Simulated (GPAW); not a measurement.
**SiO2 (Stishovite): what the settings do to the optical spectrum**

Aim: to see which settings the spectrum of SiO2 (Stishovite) depends on, and what each costs.

Program: GPAW 26.7.0. Level of theory: DFT, PBE, plane-wave PAW (GPAW data sets), scalar-relativistic, RPA, optical limit. Results are calculated unless marked as measured.

Report form: the programs' logs are mostly left out.

## (1) Set-up

Symmetry: P4_2/mnm, No. 136, tetragonal system. The conventional cell has a = 4.177 Å, b = 4.177 Å, c = 2.665 Å, α = 90.00°, β = 90.00°, γ = 90.00°. Si has 6 O at 1.76 to 1.81 Å nearest. Nearest to O lie 3 Si at 1.76 to 1.81 Å. Farther neighbours and most contacts between anions are not listed.

## (2) Ground state

First the ground state: is it a metal or has it a gap?

This step: DFT, PBE, plane-wave PAW (GPAW data sets), scalar-relativistic, ground state (GPAW 26.7.0).

gs.py

```python
from ase import Atoms
from ase.dft.bandgap import bandgap
from gpaw import GPAW, PW, FermiDirac

atoms = Atoms(['Si', 'Si', 'O', 'O', 'O', 'O'],
              cell=[[4.177300000000, 0.000000000000, 0.000000000000],
                    [0.000000000000, 4.177300000000, 0.000000000000],
                    [0.000000000000, 0.000000000000, 2.665200000000]],
              scaled_positions=[[0.500000000000, 0.500000000000, 0.500000000000],
                                [0.000000000000, 0.000000000000, 0.000000000000],
                                [0.805900000000, 0.194100000000, 0.500000000000],
                                [0.694100000000, 0.694100000000, 0.000000000000],
                                [0.194100000000, 0.805900000000, 0.500000000000],
                                [0.305900000000, 0.305900000000, 0.000000000000]],
              pbc=[True, True, True])
atoms.calc = GPAW(mode=PW(500), xc='PBE', kpts={'size': (6, 6, 8), 'gamma': True},
                  occupations=FermiDirac(0.05), maxiter=150, txt='gs.txt')
print('energy (eV)', atoms.get_potential_energy())
print('Fermi level (eV)', atoms.calc.get_fermi_level())
print('valence electrons', atoms.calc.get_number_of_electrons())
print('gap (eV)', bandgap(atoms.calc, output=None)[0])
print('direct gap (eV)', bandgap(atoms.calc, direct=True, output=None)[0])
atoms.calc.write('gs.gpw')
```

Command:

```console
$ OMP_NUM_THREADS=1 python gs.py
```

Run time: 33 s. Hardware: 1 thread of Arm Neoverse V1, shared host; peak memory 0.2 GiB.

Read-outs, printed or worked out from the files:

```
energy                 : -45.04 eV
Fermi energy           : 9.855 eV
gap on the k-mesh      : 5.637 eV
direct gap on the mesh : 5.637 eV
electrons              : 32
```

There is a gap, 5.64 eV on this mesh (points off the mesh can give less), so no carriers' term is needed.

## (3) Bands for the response

The response needs many more empty bands than the density does.

This step: DFT, PBE, plane-wave PAW (GPAW data sets), scalar-relativistic, bands at fixed density (GPAW 26.7.0).

nscf.py

```python
from ase.dft.bandgap import bandgap
from gpaw import GPAW, FermiDirac

calc = GPAW('gs.gpw').fixed_density(kpts={'size': (7, 7, 11), 'gamma': True}, nbands=46, convergence={'bands': 40},
                                    occupations=FermiDirac(0.001), txt='nscf.txt')
print('gap (eV)', bandgap(calc, output=None)[0])
print('direct gap (eV)', bandgap(calc, direct=True, output=None)[0])
print('top band over the Fermi level (eV)', min(calc.get_eigenvalues(kpt=k)[39] for k in range(len(calc.get_ibz_k_points()))) - calc.get_fermi_level())
calc.write('full.gpw', mode='all')
```

Command:

```console
$ OMP_NUM_THREADS=1 python nscf.py
```

It took 2 min on 1 thread; peak memory 0.28 GiB.

## (4) Dielectric function, RPA

Transitions between filled and empty bands, summed over the zone, give the optical response, so mesh, band count and broadening shape it.

The induced potential is part of this response.

This step: DFT, PBE, plane-wave PAW (GPAW data sets), scalar-relativistic, RPA, optical limit (GPAW 26.7.0).

df.py

```python
from gpaw.response.df import DielectricFunction

df = DielectricFunction('full.gpw', frequencies={'type': 'nonlinear', 'domega0': 0.03, 'omega2': 8},
                        ecut=50,
                        eta=0.15,
                        nbands=40,
                        txt='df.txt')
for direction in ['x', 'z']:
    df.get_dielectric_function(xc='RPA', direction=direction, filename=f'df_{direction}.csv')
```

Command:

```console
$ OMP_NUM_THREADS=1 python df.py
```

Elapsed: 19 s, on 1 thread; peak memory 0.25 GiB.

This step gave:

- electronic dielectric constant ε∞, mean over x, y and z (by symmetry where fewer were run): 3.263

The Im ε has structure finer than the step of the table below, so its rows give means over 0.5 eV, whole bins alone (the curve runs from 0 to 14.0 eV). Peaks (eV: height): E ∥ x 12.18: 4.50; E ∥ z 12.50: 8.38.

Values under the direct gap are tails of Lorentzian lines. Im ε against photon energy; means over each step:

```
photon energy (eV)    E ∥ x    E ∥ z
               0.5  0.00190  0.00193
               1.0  0.00385  0.00391
               1.5  0.00590  0.00596
               2.0  0.00811  0.00815
               2.5   0.0106   0.0105
               3.0   0.0134   0.0131
               3.5   0.0167   0.0161
               4.0   0.0207   0.0196
               4.5   0.0260   0.0237
               5.0   0.0334   0.0287
               5.5   0.0456   0.0351
               6.0   0.0789   0.0439
               6.5    0.214   0.0580
               7.0    0.443   0.0801
               7.5    0.688    0.171
               8.0    0.746    0.360
               8.5    0.927    0.667
               9.0     1.34     1.08
               9.5     2.00     1.50
              10.0     2.44     1.85
              10.5     2.33     2.65
              11.0     2.44     3.03
              11.5     2.88     4.92
              12.0     3.84     5.95
              12.5     4.29     7.85
              13.0     4.13     6.83
              13.5     3.89     5.60
```

## (5) Scissors of 0.4 eV

A scissors shift moves all empty bands up rigidly, as a cheap stand-in for the quasiparticle correction.

Edit df.py of step 4 so:

```diff
@@ -6,2 +6,3 @@
                         nbands=40,
+                        eshift=0.4,
                         txt='df.txt')
```

Command:

```console
$ OMP_NUM_THREADS=1 python df.py
```

Elapsed: 19 s, on 1 thread; peak memory 0.25 GiB.

Numbers from this step:

```
electronic dielectric constant ε∞, mean over x, y and z (by symmetry where fewer were run) : 3.201
main peak of Im epsilon, first axis                                                        : 12.62 eV
```

The Im ε, E ∥ x has structure finer than the step of the table below, so its rows give means over 0.5 eV, whole bins alone (the curve runs from 0 to 14.0 eV). Peaks (eV: height): base run 12.18: 4.50; scissors of 0.4 eV 12.59: 4.50.

The runs together, line E ∥ x. Im ε, E ∥ x against photon energy; means over each step:

```
photon energy (eV)  base run  scissors of 0.4 eV
               0.5   0.00190             0.00172
               1.0   0.00385             0.00347
               1.5   0.00590             0.00531
               2.0   0.00811             0.00728
               2.5    0.0106             0.00944
               3.0    0.0134              0.0119
               3.5    0.0167              0.0147
               4.0    0.0207              0.0180
               4.5    0.0260              0.0222
               5.0    0.0334              0.0278
               5.5    0.0456              0.0357
               6.0    0.0789              0.0498
               6.5     0.214              0.0946
               7.0     0.443               0.258
               7.5     0.688               0.502
               8.0     0.746               0.704
               8.5     0.927               0.768
               9.0      1.34               0.977
               9.5      2.00                1.48
              10.0      2.44                2.12
              10.5      2.33                2.41
              11.0      2.44                2.35
              11.5      2.88                2.46
              12.0      3.84                3.01
              12.5      4.29                4.10
              13.0      4.13                4.25
              13.5      3.89                4.08
```

ε∞ goes from 3.26 to 3.20, at about the same cost with the bands' step included (this step alone took 19 s, against 19 s).

## (6) Scissors of 0.8 eV

The gap is opened by hand; the transitions move up and the static response falls.

Edit df.py of step 5 so:

```diff
@@ -6,3 +6,3 @@
                         nbands=40,
-                        eshift=0.4,
+                        eshift=0.8,
                         txt='df.txt')
```

Command:

```console
$ OMP_NUM_THREADS=1 python df.py
```

The job ended after 19 s (1 thread; peak memory 0.25 GiB).

This step gave:

```
electronic dielectric constant ε∞, mean over x, y and z (by symmetry where fewer were run) : 3.143
```

The Im ε, E ∥ x has structure finer than the step of the table below, so its rows give means over 0.5 eV, whole bins alone (the curve runs from 0 to 14.0 eV). Peaks (eV: height): base run 12.18: 4.50; scissors of 0.8 eV 13.00: 4.52.

The runs together, line E ∥ x. Im ε, E ∥ x against photon energy; means over each step:

| photon energy (eV) | base run | scissors of 0.8 eV |
| --- | --- | --- |
| 0.5 | 0.00190 | 0.00156 |
| 1.0 | 0.00385 | 0.00315 |
| 1.5 | 0.00590 | 0.00480 |
| 2.0 | 0.00811 | 0.00657 |
| 2.5 | 0.0106 | 0.00848 |
| 3.0 | 0.0134 | 0.0106 |
| 3.5 | 0.0167 | 0.0130 |
| 4.0 | 0.0207 | 0.0159 |
| 4.5 | 0.0260 | 0.0193 |
| 5.0 | 0.0334 | 0.0237 |
| 5.5 | 0.0456 | 0.0296 |
| 6.0 | 0.0789 | 0.0383 |
| 6.5 | 0.214 | 0.0548 |
| 7.0 | 0.443 | 0.119 |
| 7.5 | 0.688 | 0.307 |
| 8.0 | 0.746 | 0.546 |
| 8.5 | 0.927 | 0.711 |
| 9.0 | 1.34 | 0.811 |
| 9.5 | 2.00 | 1.03 |
| 10.0 | 2.44 | 1.64 |
| 10.5 | 2.33 | 2.23 |
| 11.0 | 2.44 | 2.37 |
| 11.5 | 2.88 | 2.38 |
| 12.0 | 3.84 | 2.52 |
| 12.5 | 4.29 | 3.16 |
| 13.0 | 4.13 | 4.28 |
| 13.5 | 3.89 | 4.21 |

ε∞ goes from 3.26 to 3.14, at about the same cost with the bands' step included (this step alone took 19 s, against 19 s).

## (7) Scissors of 1.2 eV

Edit df.py of step 6 so:

```diff
@@ -6,3 +6,3 @@
                         nbands=40,
-                        eshift=0.8,
+                        eshift=1.2,
                         txt='df.txt')
```

Command:

```console
$ OMP_NUM_THREADS=1 python df.py
```

Elapsed: 19 s, on 1 thread; peak memory 0.25 GiB.

Read-outs, printed or worked out from the files:

```
electronic dielectric constant ε∞, mean over x, y and z (by symmetry where fewer were run) : 3.088
```

The Im ε, E ∥ x has structure finer than the step of the table below, so its rows give means over 0.5 eV, whole bins alone (the curve runs from 0 to 14.0 eV). Peaks (eV: height): base run 12.18: 4.50; scissors of 1.2 eV 13.43: 4.52.

The runs together, line E ∥ x. Table of Im ε, E ∥ x by photon energy; means over each step:

```csv
photon energy (eV),base run,scissors of 1.2 eV
0.5,0.00190,0.00142
1.0,0.00385,0.00286
1.5,0.00590,0.00436
2.0,0.00811,0.00595
2.5,0.0106,0.00767
3.0,0.0134,0.00956
3.5,0.0167,0.0117
4.0,0.0207,0.0141
4.5,0.0260,0.0170
5.0,0.0334,0.0206
5.5,0.0456,0.0252
6.0,0.0789,0.0314
6.5,0.214,0.0410
7.0,0.443,0.0613
7.5,0.688,0.151
8.0,0.746,0.349
8.5,0.927,0.586
9.0,1.34,0.728
9.5,2.00,0.849
10.0,2.44,1.10
10.5,2.33,1.77
11.0,2.44,2.33
11.5,2.88,2.33
12.0,3.84,2.40
12.5,4.29,2.62
13.0,4.13,3.34
13.5,3.89,4.36
```

ε∞ goes from 3.26 to 3.09, at about the same cost with the bands' step included (this step alone took 19 s, against 19 s).

## (8) Scissors of 1.6 eV

Edit df.py of step 7 so:

```diff
@@ -6,3 +6,3 @@
                         nbands=40,
-                        eshift=1.2,
+                        eshift=1.6,
                         txt='df.txt')
```

Command:

```console
$ OMP_NUM_THREADS=1 python df.py
```

The job ended after 19 s (1 thread; peak memory 0.25 GiB).

Read-outs, printed or worked out from the files:

- electronic dielectric constant ε∞, mean over x, y and z (by symmetry where fewer were run): 3.036

The Im ε, E ∥ x has structure finer than the step of the table below, so its rows give means over 0.5 eV, whole bins alone (the curve runs from 0 to 14.0 eV). Peaks (eV: height): base run 12.18: 4.50.

The runs together, line E ∥ x. Table of Im ε, E ∥ x by photon energy; means over each step:

```
photon energy (eV)  base run  scissors of 1.6 eV
               0.5   0.00190             0.00130
               1.0   0.00385             0.00261
               1.5   0.00590             0.00398
               2.0   0.00811             0.00542
               2.5    0.0106             0.00696
               3.0    0.0134             0.00865
               3.5    0.0167              0.0105
               4.0    0.0207              0.0127
               4.5    0.0260              0.0152
               5.0    0.0334              0.0181
               5.5    0.0456              0.0218
               6.0    0.0789              0.0266
               6.5     0.214              0.0333
               7.0     0.443              0.0440
               7.5     0.688              0.0697
               8.0     0.746               0.183
               8.5     0.927               0.390
               9.0      1.34               0.639
               9.5      2.00               0.740
              10.0      2.44               0.886
              10.5      2.33                1.21
              11.0      2.44                1.88
              11.5      2.88                2.41
              12.0      3.84                2.31
              12.5      4.29                2.43
              13.0      4.13                2.75
              13.5      3.89                3.57
```

ε∞ goes from 3.26 to 3.04, at about the same cost with the bands' step included (this step alone took 19 s, against 19 s).

## (9) Scissors of 2 eV

Edit df.py of step 8 so:

```diff
@@ -6,3 +6,3 @@
                         nbands=40,
-                        eshift=1.6,
+                        eshift=2.0,
                         txt='df.txt')
```

Command:

```console
$ OMP_NUM_THREADS=1 python df.py
```

The job ended after 19 s (1 thread; peak memory 0.25 GiB).

Numbers from this step:

```
electronic dielectric constant ε∞, mean over x, y and z (by symmetry where fewer were run) : 2.987
```

The Im ε, E ∥ x has structure finer than the step of the table below, so its rows give means over 0.5 eV, whole bins alone (the curve runs from 0 to 14.0 eV). Peaks (eV: height): base run 12.18: 4.50.

The runs together, line E ∥ x. Im ε, E ∥ x against photon energy; means over each step:

```csv
photon energy (eV),base run,scissors of 2 eV
0.5,0.00190,0.00119
1.0,0.00385,0.00240
1.5,0.00590,0.00364
2.0,0.00811,0.00495
2.5,0.0106,0.00635
3.0,0.0134,0.00786
3.5,0.0167,0.00954
4.0,0.0207,0.0114
4.5,0.0260,0.0136
5.0,0.0334,0.0161
5.5,0.0456,0.0192
6.0,0.0789,0.0231
6.5,0.214,0.0281
7.0,0.443,0.0353
7.5,0.688,0.0474
8.0,0.746,0.0807
8.5,0.927,0.217
9.0,1.34,0.444
9.5,2.00,0.686
10.0,2.44,0.746
10.5,2.33,0.927
11.0,2.44,1.33
11.5,2.88,2.00
12.0,3.84,2.43
12.5,4.29,2.32
13.0,4.13,2.44
13.5,3.89,2.88
```

ε∞ goes from 3.26 to 2.99, at about the same cost with the bands' step included (this step alone took 19 s, against 19 s).

## (10) The ladder

Times include the step that made the bands; memory is that of the last step alone.

Times are for 1 thread of Arm Neoverse V1, shared host. The series side by side:

| no. | run | electronic dielectric constant ε∞, mean over x, y and z (by symmetry where fewer were run) | time | memory (GiB) |
| --- | --- | --- | --- | --- |
| 1 | dielectric function, RPA | 3.263 | 2.4 min | 0.25 |
| 2 | scissors of 0.4 eV | 3.201 | 2.4 min | 0.25 |
| 3 | scissors of 0.8 eV | 3.143 | 2.4 min | 0.25 |
| 4 | scissors of 1.2 eV | 3.088 | 2.4 min | 0.25 |
| 5 | scissors of 1.6 eV | 3.036 | 2.4 min | 0.25 |
| 6 | scissors of 2 eV | 2.987 | 2.4 min | 0.25 |

## (11) Summary of results

* electronic dielectric constant ε∞, mean over x, y and z (by symmetry where fewer were run) (RPA): 3.26

In words: ε∞ moves most in “scissors of 2 eV” (-8 %), “scissors of 1.6 eV” (-7 %) and “scissors of 1.2 eV” (-5 %). On the mesh the gap is 5.64 eV and the least direct gap 5.64 eV. Across the runs of step 10 the electronic dielectric constant ε∞, mean over x, y and z (by symmetry where fewer were run) runs from 2.99 (scissors of 2 eV) to 3.26 (dielectric function, RPA). Excitons and phonon-assisted transitions are missing; PBE gaps are as a rule too small, which pulls the onset down and ε∞ up. The sum runs over mesh points, so small or evenly spaced maxima can still be ripples of the mesh. In this version of GPAW the matrix elements of the optical limit are incomplete, which can lower ε − 1 by up to a tenth where first-row anions or d states rule, and shift it by more in d metals.

[Machine, clock and banner lines and Python warnings are left out of the logs.]

[Logs are printed without paths, hosts, clocks, repeated set-up lines and the standing remarks that a program may print on its own settings, such as how far it seeks lower states.]

[Hosts, paths, dates, database ids (printed as entryN), source tags and the programs' standing remarks are cut or masked in the printed files.]
